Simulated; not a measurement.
# Phonons of TlS (Pm-3m) against volume

Wanted: mode Grüneisen parameters of TlS (Pm-3m).

Main program and level: unnamed code; DFT LDA, scalar-relativistic, plane waves, norm-conserving pseudopotentials.

## (1) The structure

Symmetry: Pm-3m, No. 221, cubic system. The conventional cell has a = 3.475 Å, b = 3.475 Å, c = 3.475 Å, α = 90.00°, β = 90.00°, γ = 90.00°. Nearest to Tl lie 8 S at 3.01 Å. Nearest to S lie 8 Tl at 3.01 Å. Farther neighbours and most contacts between anions are not listed.

## (2) Response at finite wavevector

The cell comes from relaxations at this level that are not shown. Stability and thermal properties need the whole zone. Linear response on a 4×4×4 q mesh gives force constants as far as a supercell of that size would.

Input file input.yaml:

```yaml
crystal:
  lattice:
    - [3.4754270831, 0.0, 0.0]
    - [0.0, 3.4754270831, 0.0]
    - [0.0, 0.0, 3.4754270831]
  atoms:
    - { symbol: Tl, position: [0.5, 0.5, 0.5] }
    - { symbol: S, position: [0.0, 0.0, 0.0] }
kpoints:
  mp_grid: { grid: [12, 12, 12] }
hamiltonian:
  xc: lda
  pseudopotentials: { kind: nc }
scf:
  occupations: { method: methfessel_paxton, width: 0.15 }
output:
  eigenvalues: true
phonons:
  method: dfpt
  qmesh: [4, 4, 4]
  temperatures: { t_max: 1000, t_step: 50 }
  qpath:
    path:
      - [[0.0, 0.0, 0.0], [0.0, 0.5, 0.0], [0.5, 0.5, 0.0], [0.0, 0.0, 0.0], [0.5, 0.5, 0.5], [0.0, 0.5, 0.0]]
      - [[0.5, 0.5, 0.5], [0.5, 0.5, 0.0]]
    npoints: 10
```

Started as:

```console
$ dft run input.yaml --threads 4 --pin off --max-ram 7168MiB --backend cpu --events-out ev --progress --plain --runs-dir out
```

The program printed:

```text
Engine: dft, aarch64-unknown-linux-gnu
Pseudopotentials: kind: nc
Pseudopotential: Tl, nc, valence charge 13, recommended cutoff 843.552974 eV (normal), Tl.nc.paw (PseudoDojo's, or run here from an input of PseudoDojo's: the run reads no file of this project's for it)
Pseudopotential: S, nc, valence charge 6, recommended cutoff 734.707429 eV (normal), S.nc.paw (PseudoDojo's, or run here from an input of PseudoDojo's: the run reads no file of this project's for it)
Functional definition: SPW92
  exchange = slater_x
  correlation = pw_c
Crystal: 2 atoms, lattice volume = 41.978 Å³
Basis set: ecut = 843.552974 eV, 2325 PW (Γ), exchange–correlation on 72×72×72 points (8 copies of the dense FFT grid, shifted against one another)
Bands: 14, of which v1, the nominal top of the filled ones, is band 10 counted from 1 (9 counted from 0)
Symmetry: 48 space group operations
k-points: 84 of 1728
Non-local potential: Tl, projectors of the file, l = 0: 2, l = 1: 2, l = 2: 2
Non-local potential: S, projectors of the file, l = 0: 2, l = 1: 2, l = 2: 2
Initial density: superposition of atomic densities (chi_scale 0.1, normalization cell, long waves kept (reshape's long-wave potential 0.00 eV rms))
Initial wavefunctions: pseudopotential atomic-orbital guess
Functional: x = slater, c = lda
SCF iter   1: F=—  HF=-1952.048578 eV  |F-HF|=—  |Δ(HF+E_count)|=         —  Δρ=1.80e-2  dr2=1.24e-1  ethr=3.10e-3  ⟨swp⟩=6.5  Hψ=7677  notcnv=0
preconditioner: auto → none  [metal: Δε(μ)=0.034 eV  Ē_g=13.921 eV  σ=0.150 eV  W_gap=0.19  n_scr=6 (ndim 8)  ℏωp=25.0 eV  f_vac=0.000  D(μ)=1.34/eV (n_scr^D=6)  sad-step TF]
SCF iter   2: F=—  HF=-1952.015965 eV  |F-HF|=—  |Δ(HF+E_count)|=   3.26e-2  S|Δr|=    0.00e0  Δρ=8.42e-3  dr2=2.55e-2  ethr=6.55e-4  ⟨swp⟩=1.0  Hψ=1849  notcnv=0
SCF iter   3: F=—  HF=-1952.009236 eV  |F-HF|=—  |Δ(HF+E_count)|=   6.73e-3  S|Δr|=    0.00e0  Δρ=1.19e-3  dr2=5.18e-4  ethr=1.34e-4  ⟨swp⟩=2.4  Hψ=1861  notcnv=0
SCF iter   4: F=—  HF=-1952.009081 eV  |F-HF|=—  |Δ(HF+E_count)|=   1.55e-4  S|Δr|=    0.00e0  Δρ=3.15e-4  dr2=5.55e-5  ethr=2.73e-6  ⟨swp⟩=2.0  Hψ=1654  notcnv=0
SCF iter   5: F=—  HF=-1952.009064 eV  |F-HF|=—  |Δ(HF+E_count)|=   1.66e-5  S|Δr|=    0.00e0  Δρ=4.60e-5  dr2=8.73e-7  ethr=2.92e-7  ⟨swp⟩=2.1  Hψ=1627  notcnv=0
SCF iter   6: F=—  HF=-1952.009065 eV  |F-HF|=—  |Δ(HF+E_count)|=   6.01e-7  S|Δr|=    0.00e0  Δρ=7.27e-6  dr2=8.08e-9  ethr=4.60e-9  ⟨swp⟩=2.5  Hψ=1980  notcnv=0
SCF iter   7: F=—  HF=-1952.009065 eV  |F-HF|=—  |Δ(HF+E_count)|=  6.89e-10  S|Δr|=    0.00e0  Δρ=4.76e-7  dr2=5.45e-11  ethr=4.26e-11  ⟨swp⟩=2.5  Hψ=2042  notcnv=0
SCF iter   8: F=-1952.009065 eV  HF=-1952.009065 eV  |F-HF|=4.55e-13  |Δ(HF+E_count)|=  1.07e-11  S|Δr|=    0.00e0  Δρ=2.24e-8  dr2=1.12e-13  ethr=1.00e-12  ⟨swp⟩=9.2  Hψ=7472  notcnv=0
SCF 1 converged in 8 iterations: F = -1952.009065 eV  dr2 = 1.12e-13
phonons: the bands overlap, so this run is a metal and interpolates without the dipole-dipole term. If the crystal is really an insulator or semiconductor, its LO-TO splitting is missing
NSCF: frozen V_eff on 84 k-points
WARN: eigensolver did not converge in 17 slots of this pass, the one above among them; of largest residual over every band (k=75): 1 band(s) unlocked (lowest unlocked band 13, counted from 0; max residual 3.66e-2 eV among the unlocked bands, 3.66e-2 eV over every band); of lowest unlocked band (k=1): band 13
NSCF: frozen V_eff on 196 k-points
DFPT response loops at q = (0, 0, 0) (fractional): preconditioner auto → Kerker (q_TF=auto, 2.391 Å⁻¹) (partly filled bands, converged f_vac=0.000); β = 1.00, the filter's whole step (`scf.mixing.beta` (0.50) is not read by the response loops under this deck's `scf.mixing.preconditioner`; to damp them name `kerker` or `kerker_dos`, under which they read `scf.mixing.beta`, and type it under 1.00, their step now; both keys bind the ground state too); Broyden in place of MSR1
NSCF: frozen V_eff on 1176 k-points
DFPT response loops at q = (0, 0, 0.25) (fractional): mixed as the last ones told, above
NSCF: frozen V_eff on 686 k-points
DFPT response loops at q = (0, 0, -0.5) (fractional): mixed as the last ones told, above
NSCF: frozen V_eff on 2016 k-points
DFPT response loops at q = (0, 0.25, 0.25) (fractional): mixed as the last ones told, above
NSCF: frozen V_eff on 1176 k-points
DFPT response loops at q = (0, 0.25, -0.5) (fractional): mixed as the last ones told, above
NSCF: frozen V_eff on 686 k-points
DFPT response loops at q = (0, -0.5, -0.5) (fractional): mixed as the last ones told, above
NSCF: frozen V_eff on 1872 k-points
DFPT response loops at q = (0.25, 0.25, 0.25) (fractional): mixed as the last ones told, above
NSCF: frozen V_eff on 2016 k-points
DFPT response loops at q = (0.25, 0.25, -0.5) (fractional): mixed as the last ones told, above
NSCF: frozen V_eff on 1176 k-points
DFPT response loops at q = (0.25, -0.5, -0.5) (fractional): mixed as the last ones told, above
NSCF: frozen V_eff on 392 k-points
DFPT response loops at q = (-0.5, -0.5, -0.5) (fractional): mixed as the last ones told, above
SCF converged after 8 iterations
Stability not checked: this state was not tested for a lower state beside it, because cold or Methfessel-Paxton smearing, or corrected tetrahedra, fill the levels in a way that the test cannot read (fill_not_monotonic; see scf.lower_state_search)
Free energy (F): -1952.009065 eV
Harris-Foulkes:  -1952.009065 eV  (|F-HF|=4.55e-13)
Internal energy: -1952.008044 eV  (E = F + TS)
E sigma→0 (E₀):  -1952.008810 eV
Entropy (-TS):   -0.001021 eV (-0.510 meV/atom)
Fermi energy:    9.698685 eV
--- Per-component energies (eV) ---
  E_band       = 36.346974
  E_kinetic    = 960.582042
  E_local      = -887.962983  (includes V_loc(G=0)·N_el)
  E_nonlocal   = -245.827711
  E_hartree    = 287.539207
  E_xc         = -602.213426
  E_vxc        = -365.522792  (∫ρ·V_xc dr)
  E_ewald      = -1464.125174
  E_smearing   = -0.001021  (= −TS)
  E_closure    = -0.000000  (closes the sum)
  Σ components = -1952.009065   (vs F -1952.009065, Δ=0.00e0)
--- Band table (eV; the first three rows and the last of 84) ---
  k-point 0: bands = [... 6 lower, 5.7504, 8.4466, 8.4466, 8.4466, 16.3605, 16.3605, 19.5646, 19.5646]
  k-point 1: bands = [... 6 lower, 5.4450, 8.5166, 8.5166, 8.6265, 16.3841, 16.4735, 19.2328, 19.2328]
  k-point 2: bands = [... 6 lower, 4.7354, 8.7156, 8.7156, 9.0294, 16.2982, 16.4517, 18.4427, 18.4427]
  k-point 83: bands = [... 6 lower, 7.7564, 7.7731, 7.7731, 7.7731, 10.6815, 10.6815, 10.6815, 26.1074]
--- Phonons (Γ-DFPT): 2 representative perturbations + reference (Σ response iterations 4) ---
  ASR residual: 7.164e-5 → 0.000e0 eV/Å²; symmetrization residual: 1.541e-6 eV/Å²
  ASR residual per site (eV/Å²): 5.40e-5 7.16e-5
  Γ frequencies (cm⁻¹): 0.00 0.00 0.00 64.47 64.47 64.47
--- Phonons (arbitrary-q DFPT): 10 irreducible q on the 4×4×4 mesh ---
  q = [0.0000, 0.0000, 0.0000] (star 1, of the zone-centre solve; hermiticity 7.28e-6, symmetrization 5.65e-14): -0.00 -0.00 0.00 64.47 64.47 64.47
  q = [0.0000, 0.0000, 0.2500] (star 6, 4 solved perturbations in 1848 linear systems a pass and spin channel, the states on 588 of 1728 k-point pairs; hermiticity 4.94e-7, symmetrization 1.96e-12, the responses' own estimated error 7.2e-5 eV/Å²): -52.18 -52.18 24.35 24.35 64.47 141.98
  q = [0.0000, 0.0000, -0.5000] (star 3, 4 solved perturbations in 1078 linear systems a pass and spin channel, the states on 343 of 1728 k-point pairs; hermiticity 2.99e-13, symmetrization 1.37e-12, the responses' own estimated error 7.3e-5 eV/Å²): -50.21 -50.21 25.64 25.64 89.45 147.34
  q = [0.0000, 0.2500, 0.2500] (star 12, 4 solved perturbations in 3108 linear systems a pass and spin channel, the states on 1008 of 1728 k-point pairs; hermiticity 6.80e-7, symmetrization 1.65e-12, the responses' own estimated error 7.1e-5 eV/Å²): -104.79 20.31 48.51 67.57 118.01 156.59
  q = [0.0000, 0.2500, -0.5000] (star 12, 6 solved perturbations on 588 of 1728 k-point pairs; hermiticity 6.76e-7, symmetrization 5.82e-14, the responses' own estimated error 7.0e-5 eV/Å²): -109.02 18.01 49.32 79.64 145.76 163.54
  q = [0.0000, -0.5000, -0.5000] (star 3, 4 solved perturbations in 1078 linear systems a pass and spin channel, the states on 343 of 1728 k-point pairs; hermiticity 9.28e-7, symmetrization 1.02e-12, the responses' own estimated error 7.8e-5 eV/Å²): -129.75 -12.35 65.83 65.83 195.79 195.79
  q = [0.2500, 0.2500, 0.2500] (star 8, 2 solved perturbations on 936 of 1728 k-point pairs; hermiticity 5.85e-7, symmetrization 3.50e-12, the responses' own estimated error 7.2e-5 eV/Å²): 51.86 51.86 62.83 114.07 148.19 148.19
  q = [0.2500, 0.2500, -0.5000] (star 12, 4 solved perturbations in 3108 linear systems a pass and spin channel, the states on 1008 of 1728 k-point pairs; hermiticity 6.69e-7, symmetrization 8.48e-13, the responses' own estimated error 7.6e-5 eV/Å²): 46.06 55.82 75.09 131.12 133.09 167.38
  q = [0.2500, -0.5000, -0.5000] (star 6, 4 solved perturbations in 1848 linear systems a pass and spin channel, the states on 588 of 1728 k-point pairs; hermiticity 8.22e-7, symmetrization 1.87e-12, the responses' own estimated error 7.7e-5 eV/Å²): 52.40 69.02 69.02 134.13 182.98 182.98
  q = [-0.5000, -0.5000, -0.5000] (star 1, 2 solved perturbations on 196 of 1728 k-point pairs; hermiticity 1.36e-12, symmetrization 1.36e-12, the responses' own estimated error 7.0e-5 eV/Å²): 72.38 72.38 72.38 183.81 183.81 183.81
  sum rule: each row above includes the acoustic sum rule's correction from the zone centre's row sums; it moved no ω² by more than (0.78 cm⁻¹)²
  mesh force constants: q→R imaginary residual 2.02e-18; ASR residual 7.164e-5 → 0.000e0 eV/Å²; symmetrization residual 1.554e-15 eV/Å²
  interpolated dispersion: 62 rows × 6 modes
  density of states and harmonic sums: on the 20×20×20 q-mesh, interpolated from the force constants of a 4×4×4 supercell (no non-analytic term)
  largest difference from the sums on the solved wave vectors: F 6.13e-2 eV, S 7.51e-5 and C_V 2.21e-5 eV/K
  zero-point energy: 0.029769 eV/cell   skipped modes (ω ≤ 0): 197, of them read as no rigid motion or as one in doubt: 194 (6.360e-1 modes/cell left out, lowest -129.75 cm⁻¹)   left out of the sums: 1.06e-1 of the cell's modes: C_V's classical limit lies that fraction below 3 k_B per atom; for a crystal, a wire or a layer, F and S can be off by more, and a phonons.interpolated_qmesh denser along its periods is the remedy for the sampling
```

Elapsed: 5.9 min, on 4 threads of Arm Neoverse V2, shared host; peak memory 3.1 GiB; 23 min of CPU time.

Numbers from this step:

- volume per atom: 20.99 Å³
- gap on the k-mesh: 0 eV
- sum-rule residual before enforcement: 7.16e-5 eV/Å²
- lowest frequency on the path: -129.8 cm⁻¹
- point group: m-3m
- highest frequency on the path or at a solved wavevector: 195.8 cm⁻¹
- highest optical mode at the zone centre (no LO-TO term): 64.47 cm⁻¹
- lowest optical zone-centre mode: 64.47 cm⁻¹
- lowest mode on the q mesh (acoustic modes at Γ apart): -129.8 cm⁻¹

Frequencies (cm⁻¹) solved at each irreducible wavevector; negative means imaginary. Frequencies by wavevector, by row:

```csv
q in reciprocal lattice units,star,mode 1,mode 2,mode 3,mode 4,mode 5,mode 6
0 0 0,1,0,0,0,64.5,64.5,64.5
0 0 0.25,6,-52.2,-52.2,24.4,24.4,64.5,142
0 0 -0.5,3,-50.2,-50.2,25.6,25.6,89.5,147.3
0 0.25 0.25,12,-104.8,20.3,48.5,67.6,118,156.6
0 0.25 -0.5,12,-109,18,49.3,79.6,145.8,163.5
0 -0.5 -0.5,3,-129.8,-12.3,65.8,65.8,195.8,195.8
0.25 0.25 0.25,8,51.9,51.9,62.8,114.1,148.2,148.2
0.25 0.25 -0.5,12,46.1,55.8,75.1,131.1,133.1,167.4
0.25 -0.5 -0.5,6,52.4,69,69,134.1,183,183
-0.5 -0.5 -0.5,1,72.4,72.4,72.4,183.8,183.8,183.8
```

Symmetry leaves 10 wavevectors to solve. The lowest mode among them, the acoustic zeros apart, lies at q = (0, -0.5, -0.5) and is imaginary, 129.8i cm⁻¹, so the energy falls along it.

## (3) Relaxing at another volume, volume ratio 0.97

The volume is scaled by 0.97 and held; symmetry leaves nothing to relax, so this is a single point. The modes can then be followed against volume.

input.yaml, the sections that differ from step 2:

```yaml
crystal:
  lattice:
    - [3.4403193587, 0.0, 0.0]
    - [0.0, 3.4403193587, 0.0]
    - [0.0, 0.0, 3.4403193587]
  atoms:
    - { symbol: Tl, position: [0.5, 0.5, 0.5] }
    - { symbol: S, position: [0.0, 0.0, 0.0] }
output:
  forces: true
  stress: true
  eigenvalues: true
# kpoints, hamiltonian, scf: as in step 2
# phonons: removed
```

The program printed:

```text
[...]
Crystal: 2 atoms, lattice volume = 40.719 Å³
Basis set: ecut = 843.552974 eV, 2301 PW (Γ)
Bands: 14, of which v1, the nominal top of the filled ones, is band 10 counted from 1 (9 counted from 0)
Symmetry: 48 space group operations
[...]
k-points: 84 of 1728
[...]
--- Band table (eV; the first three rows and the last of 84) ---
  k-point 0: bands = [... 6 lower, 6.3413, 8.8784, 8.8784, 8.8784, 16.8371, 16.8371, 20.3292, 20.3292]
  k-point 1: bands = [... 6 lower, 5.9959, 8.9525, 8.9525, 9.0911, 16.8575, 16.9779, 19.9640, 19.9640]
  k-point 2: bands = [... 6 lower, 5.2196, 9.1629, 9.1629, 9.5417, 16.8981, 16.9160, 19.1121, 19.1121]
  k-point 83: bands = [... 6 lower, 8.2207, 8.2207, 8.2207, 8.3519, 11.0814, 11.0814, 11.0814, 26.9733]
[key lines of the parts left out:]
SCF converged after 6 iterations
Free energy (F): -1952.000658 eV
Fermi energy:    10.205629 eV
P = ⅓ Tr σ = 2.1984 GPa (21.984 kbar)
```

It took 1.4 s on 4 threads; peak memory 0.36 GiB; 5.4 s of CPU time.

This run has no spin polarisation although its electron count is odd.

This step gave:

```
pressure        : 2.198 GPa
volume per atom : 20.36 Å³
```

## (4) Phonons at the other volume, volume ratio 0.97

The phonons are repeated at this volume on the same k and q meshes.

input.yaml, the sections that differ from step 3:

```yaml
output:
  eigenvalues: true
phonons:
  method: dfpt
  qmesh: [4, 4, 4]
  temperatures: { t_max: 1000, t_step: 50 }
  qpath:
    path:
      - [[0.0, 0.0, 0.0], [0.0, 0.5, 0.0], [0.5, 0.5, 0.0], [0.0, 0.0, 0.0], [0.5, 0.5, 0.5], [0.0, 0.5, 0.0]]
      - [[0.5, 0.5, 0.5], [0.5, 0.5, 0.0]]
    npoints: 10
# crystal, kpoints, hamiltonian, scf: as in step 3
```

The program printed:

```text
[...]
Crystal: 2 atoms, lattice volume = 40.719 Å³
Basis set: ecut = 843.552974 eV, 2301 PW (Γ), exchange–correlation on 72×72×72 points (8 copies of the dense FFT grid, shifted against one another)
Bands: 14, of which v1, the nominal top of the filled ones, is band 10 counted from 1 (9 counted from 0)
Symmetry: 48 space group operations
k-points: 84 of 1728
[...]
SCF iter   1: F=—  HF=-1952.034440 eV  |F-HF|=—  |Δ(HF+E_count)|=         —  Δρ=1.76e-2  dr2=1.07e-1  ethr=3.10e-3  ⟨swp⟩=6.5  Hψ=7701  notcnv=0
[...]
SCF iter   8: F=-1952.000658 eV  HF=-1952.000658 eV  |F-HF|=1.14e-12  |Δ(HF+E_count)|=  9.09e-13  S|Δr|=    0.00e0  Δρ=5.87e-8  dr2=7.00e-13  ethr=1.00e-12  ⟨swp⟩=9.2  Hψ=7514  notcnv=0
SCF 1 converged in 8 iterations: F = -1952.000658 eV  dr2 = 7.00e-13
[...]
NSCF: frozen V_eff on 84 k-points
[...]
SCF converged after 8 iterations
[...]
Free energy (F): -1952.000658 eV
[...]
Internal energy: -1951.999776 eV  (E = F + TS)
E sigma→0 (E₀):  -1952.000437 eV
Entropy (-TS):   -0.000882 eV (-0.441 meV/atom)
Fermi energy:    10.205685 eV
[...]
--- Band table (eV; the first three rows and the last of 84) ---
  k-point 0: bands = [... 6 lower, 6.3413, 8.8785, 8.8785, 8.8785, 16.8371, 16.8371, 20.3292, 20.3292]
  k-point 1: bands = [... 6 lower, 5.9960, 8.9525, 8.9525, 9.0912, 16.8575, 16.9779, 19.9640, 19.9640]
  k-point 2: bands = [... 6 lower, 5.2196, 9.1630, 9.1630, 9.5418, 16.8981, 16.9160, 19.1121, 19.1121]
  k-point 83: bands = [... 6 lower, 8.2208, 8.2208, 8.2208, 8.3518, 11.0814, 11.0814, 11.0814, 26.9733]
[...]
ASR residual: 4.291e-5 → 0.000e0 eV/Å²; symmetrization residual: 2.040e-6 eV/Å²
  ASR residual per site (eV/Å²): 3.65e-5 4.29e-5
  Γ frequencies (cm⁻¹): 0.00 0.00 0.00 83.40 83.40 83.40
--- Phonons (arbitrary-q DFPT): 10 irreducible q on the 4×4×4 mesh ---
[...]
interpolated dispersion: 62 rows × 6 modes
[...]
```

It took 5.7 min on 4 threads; peak memory 3 GiB.

This step gave:

```yaml
sum_rule_residual_before_enforcement: 4.29e-5 eV/Å²
lowest_frequency_on_the_path: -123.6 cm⁻¹
highest_frequency_on_the_path_or_at_a_solved_wavevector: 209.5 cm⁻¹
highest_optical_mode_at_the_zone_centre_no_lo_to_term: 83.4 cm⁻¹
lowest_optical_zone_centre_mode: 83.4 cm⁻¹
lowest_mode_on_the_q_mesh_acoustic_modes_at_gamma_apart: -123.6 cm⁻¹
```

Frequencies (cm⁻¹) solved at each irreducible wavevector; negative means imaginary. Frequencies by wavevector, by row:

```
q in reciprocal lattice units  star  mode 1  mode 2  mode 3  mode 4  mode 5  mode 6
                        0 0 0     1       0       0       0    83.4    83.4    83.4
                     0 0 0.25     6   -35.6   -35.6      36      36    69.1   156.8
                     0 0 -0.5     3   -33.9   -33.9    31.2    31.2      95   164.6
                  0 0.25 0.25    12   -98.9    26.3    51.9    72.4   133.6   169.7
                  0 0.25 -0.5    12  -104.1    24.6    52.7    84.1   158.6   178.3
                  0 -0.5 -0.5     3  -123.6     9.3    69.6    69.6   209.5   209.5
               0.25 0.25 0.25     8    55.8    55.8      67   130.7   161.4   161.4
               0.25 0.25 -0.5    12    49.5    60.7    79.6     145   145.1   181.6
               0.25 -0.5 -0.5     6    57.3    73.3    73.3   148.3   195.7   195.7
               -0.5 -0.5 -0.5     1    77.7    77.7    77.7   197.7   197.7   197.7
```

The highest optical mode at the zone centre (no LO-TO term) is 83.4 cm⁻¹, +18.9 cm⁻¹ against the base run.

## (5) Relaxing at another volume, volume ratio 1.03

The volume is scaled by 1.03 and held; symmetry leaves nothing to relax, so this is a single point. The modes can then be followed against volume.

input.yaml, the sections that differ from step 4:

```yaml
crystal:
  lattice:
    - [3.5098394902, 0.0, 0.0]
    - [0.0, 3.5098394902, 0.0]
    - [0.0, 0.0, 3.5098394902]
  atoms:
    - { symbol: Tl, position: [0.5, 0.5, 0.5] }
    - { symbol: S, position: [0.0, 0.0, 0.0] }
output:
  forces: true
  stress: true
  eigenvalues: true
# kpoints, hamiltonian, scf: as in step 4
# phonons: removed
```

The program printed:

```text
[...]
Crystal: 2 atoms, lattice volume = 43.238 Å³
Basis set: ecut = 843.552974 eV, 2469 PW (Γ)
Bands: 14, of which v1, the nominal top of the filled ones, is band 10 counted from 1 (9 counted from 0)
Symmetry: 48 space group operations
[...]
k-points: 84 of 1728
[...]
--- Band table (eV; the first three rows and the last of 84) ---
  k-point 0: bands = [... 6 lower, 5.1983, 8.0393, 8.0393, 8.0393, 15.9112, 15.9112, 18.8450, 18.8450]
  k-point 1: bands = [... 6 lower, 4.9269, 8.1056, 8.1056, 8.1921, 15.9374, 15.9950, 18.5424, 18.5424]
  k-point 2: bands = [... 6 lower, 4.2783, 8.2940, 8.2940, 8.5521, 15.7268, 16.0131, 17.8087, 17.8087]
  k-point 83: bands = [... 6 lower, 7.1959, 7.3546, 7.3546, 7.3546, 10.3042, 10.3042, 10.3042, 25.2904]
[key lines of the parts left out:]
SCF converged after 6 iterations
Free energy (F): -1952.001758 eV
Fermi energy:    9.221473 eV
P = ⅓ Tr σ = -1.8106 GPa (-18.106 kbar)
```

The job ended after 1.5 s (4 threads; peak memory 0.37 GiB).

This step gave:

```
pressure        : -1.811 GPa
volume per atom : 21.62 Å³
```

The run ends at a pressure of -1.81 GPa.

(Part 1 of 2 ends here.)

[Logs are printed without paths, hosts, clocks, repeated set-up lines and the standing remarks that a program may print on its own settings, such as how far it seeks lower states.]

[Hosts, paths, dates, database ids (printed as entryN), source tags and the programs' standing remarks are cut or masked in the printed files.]
